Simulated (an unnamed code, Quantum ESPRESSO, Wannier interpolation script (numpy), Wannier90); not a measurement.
# BePd: spin Hall conductivity from Wannier functions, part 2 of 2

How well does BePd turn a charge current into a spin current?

unnamed code; PBE, plane waves, spinors with spin–orbit coupling; Wannier interpolation.

So far. Step 2 (The state with spin–orbit coupling): The run, held to time reversal, converged; its Fermi energy lies at 17.16 eV on this program's zero.

## 5. A changed input

Level of this step: Wannier interpolation of PBE plane-wave DFT on spinors with spin-orbit coupling, norm-conserving fully relativistic potentials; rigid bands, intrinsic parts (Wannier interpolation script (numpy)).

One choice of the model is changed to see whether the results hang on it: a higher frozen window.

File berry.in:

```
seed = w
model = projections
fermi_energy = 17.16049
temperature = 100
threads = 2
electrons = 12
meshes = 35 35 35  75 75 75
reduce_mesh = true
outer_window = 7.36 64.20
subspace_iterations = 15
spread_steps = 150
start = atomic
broadening = 0.2
frozen_window = 7.36 23.16
bands_file = bands.tsv
path = 0 0 0  0 0.5 0  0.5 0.5 0  0 0 0  0.5 0.5 0.5  0 0.5 0
check_window = 1.5
```

The run is started by

```bash
> python berry.py berry.in
```

Output:

```text
Wannier interpolation of Berry-phase quantities

 bands 72, functions 26, k-points 125 (5 5 5), neighbours 6
 states in the outer window: 54 to 60; frozen: 14 to 18
 subspace: Omega_I = 17.3080 A^2 after 15 iterations; least singular value of the projections 5.02e-02; spread descent 45 steps; share on the trial orbitals 0.9923
 total spread 28.1571 A^2
   n      centre (A)                     spread (A^2)
   1    0.0000    0.0000    0.0000     1.2012
   2    0.0000    0.0000    0.0000     1.2012
   3    0.0000    0.0000    0.0000     0.9403
   4    0.0000    0.0000    0.0000     0.9403
   5    0.0000    0.0000    0.0000     0.9404
   6    0.0000    0.0000    0.0000     0.9404
[...]
sums are averaged over 96 operations of the point group (48 with time reversal)
 Fermi level of the model for 12 electrons at 100 K: 17.2131 eV (+53 meV from the typed one)

 bands on the path within 1.5 eV of the Fermi level: miss against the run's own, r.m.s. 41.2 meV, largest 127 meV (204 levels)
 model ready after 8 s

 anomalous Hall conductivity at the Fermi level (S/cm)
   mesh            T = 0: yz          zx          xy    |  T: yz          zx          xy       seconds   points summed
   35   35   35          0.0         0.0         0.0  |         0.0         0.0         0.0      27.8     42875
   75   75   75          0.0         0.0         0.0  |         0.0         0.0         0.0       9.8     15000
 mesh 35 35 35: spin Hall z:xy x:yz y:zx       9.5       9.5       9.5; orbital    1208.2    1208.2    1208.2; Nernst   0.000   0.000   0.000
 mesh 75 75 75: spin Hall z:xy x:yz y:zx       9.2       9.2       9.2; orbital    1213.2    1213.2    1213.2; Nernst   0.000   0.000   0.000
 largest part removed by the averaging on the shifted mesh 35 35 35 (noise of model and mesh): ahc 0, shc 8, ohc 78

 at the Fermi level, T = 100 K: states below 12.000, density of states 1.093 /eV a cell
[...]
plasma energies xx yy zz (eV):    7.257    7.257    7.257
[...]
spin Hall conductivity ((hbar/e) S/cm); rows current, columns field
   x         0.0        0.0        0.0
             0.0        0.0        9.2
             0.0       -9.2        0.0
   y         0.0        0.0       -9.2
             0.0        0.0        0.0
             9.2        0.0        0.0
   z         0.0        9.2        0.0
            -9.2        0.0        0.0
             0.0        0.0        0.0
 orbital (atom-centred) Hall conductivity ((hbar/e) S/cm); rows current, columns field
   x         0.0        0.0        0.0
             0.0        0.0     1213.2
             0.0    -1213.2        0.0
   y         0.0        0.0    -1213.2
             0.0        0.0        0.0
          1213.2        0.0        0.0
   z         0.0     1213.2        0.0
         -1213.2        0.0        0.0
             0.0        0.0        0.0
[...]
done after 45 s
```

Run time: 46 s. Hardware: 2 threads of Arm Neoverse V1, shared host; peak memory 0.37 GiB.

Numbers from this step:

- gauge-invariant spread: 17.31 Å²
- miss along the path near the Fermi energy, r.m.s.: 0.04119 eV
- miss along the path near the Fermi energy, largest: 0.1274 eV
- total spread: 28.16 Å²

On the same mesh the spin Hall value goes from 2.9 to 9 (hbar/e) S/cm; both are small.

## 6. Another try

One choice of the model is changed to see whether the results hang on it: neither subspace iterations nor spread descent (projections alone).

berry.in: that of step 5 with these lines changed.

```diff
@@ -9,7 +9,7 @@
 outer_window = 7.36 64.20
-subspace_iterations = 15
-spread_steps = 150
+frozen_window = 7.36 20.16
 start = atomic
 broadening = 0.2
-frozen_window = 7.36 23.16
+spread_steps = 0
+subspace_iterations = 0
 bands_file = bands.tsv
```

The run is started by

```bash
> python berry.py berry.in
```

Output:

```text
Wannier interpolation of Berry-phase quantities

 bands 72, functions 26, k-points 125 (5 5 5), neighbours 6
 states in the outer window: 54 to 60; frozen: 12 to 14
 subspace: Omega_I = 18.5763 A^2 [...]; least singular value of the projections 5.04e-02; [...]; share on the trial orbitals 0.9998
 total spread 36.4817 A^2
   n      centre (A)                     spread (A^2)
   1    0.0000    0.0000    0.0000     1.3948
   2    0.0000    0.0000    0.0000     1.3948
   3    0.0000    0.0000    0.0000     1.0804
   4    0.0000    0.0000    0.0000     1.0804
   5    0.0000    0.0000    0.0000     1.0804
   6    0.0000    0.0000    0.0000     1.0804
[...]
sums are averaged over 96 operations of the point group (48 with time reversal)
 Fermi level of the model for 12 electrons at 100 K: 17.2026 eV (+42 meV from the typed one)

 bands on the path within 1.5 eV of the Fermi level: miss against the run's own, r.m.s. 123.1 meV, largest 411 meV (206 levels)
 model ready after 3 s

 anomalous Hall conductivity at the Fermi level (S/cm)
   mesh            T = 0: yz          zx          xy    |  T: yz          zx          xy       seconds   points summed
   35   35   35          0.0         0.0         0.0  |         0.0         0.0         0.0      27.7     42875
   75   75   75          0.0         0.0         0.0  |         0.0         0.0         0.0       9.7     15000
 mesh 35 35 35: spin Hall z:xy x:yz y:zx       5.1       5.1       5.1; orbital    1279.0    1279.0    1279.0; Nernst   0.000   0.000   0.000
 mesh 75 75 75: spin Hall z:xy x:yz y:zx       4.6       4.6       4.6; orbital    1291.6    1291.6    1291.6; Nernst   0.000   0.000   0.000
 largest part removed by the averaging on the shifted mesh 35 35 35 (noise of model and mesh): ahc 0, shc 10, ohc 48

 at the Fermi level, T = 100 K: states below 12.001, density of states 0.886 /eV a cell
[...]
plasma energies xx yy zz (eV):    7.211    7.211    7.211
[...]
spin Hall conductivity ((hbar/e) S/cm); rows current, columns field
   x         0.0        0.0        0.0
             0.0        0.0        4.6
             0.0       -4.6        0.0
   y         0.0        0.0       -4.6
             0.0        0.0        0.0
             4.6        0.0        0.0
   z         0.0        4.6        0.0
            -4.6        0.0        0.0
             0.0        0.0        0.0
 orbital (atom-centred) Hall conductivity ((hbar/e) S/cm); rows current, columns field
   x         0.0        0.0        0.0
             0.0        0.0     1291.6
             0.0    -1291.6        0.0
   y         0.0        0.0    -1291.6
             0.0        0.0        0.0
          1291.6        0.0        0.0
   z         0.0     1291.6        0.0
         -1291.6        0.0        0.0
             0.0        0.0        0.0
[...]
done after 40 s
```

The job ended after 41 s (2 threads; peak memory 0.4 GiB; 78 s of CPU time).

Read from the output:

| Item | Value |
| --- | --- |
| gauge-invariant spread | 18.58 Å² |
| miss along the path near the Fermi energy, r.m.s. | 0.1231 eV |
| miss along the path near the Fermi energy, largest | 0.4109 eV |
| total spread | 36.48 Å² |

The miss along the path goes from 55 to 123 meV r.m.s. That is beyond the limits, so its sums don't count.

## 7. Outcome

* Hall conductivities: none obtained

In words: No Hall value is taken from this chain: the model missed its limits, as told above.

[Logs and program files are shortened in this print: banners, set-up blocks, solver, clock and traceback lines can be left out without a mark of their own.]

[Logs are printed without paths, hosts, clocks, repeated set-up lines and the standing remarks that a program may print on its own settings, such as how far it seeks lower states.]

[Hosts, paths, dates, database ids (printed as entryN), source tags and the programs' standing remarks are cut or masked in the printed files.]

[Where a cell is said to come from a database of computed structures, the database is the Materials Project.]

[Lattice constants of own cells that a recipe calls measured were typed without a cited source.]

[This study's Quantum ESPRESSO runs used version 7.5.]
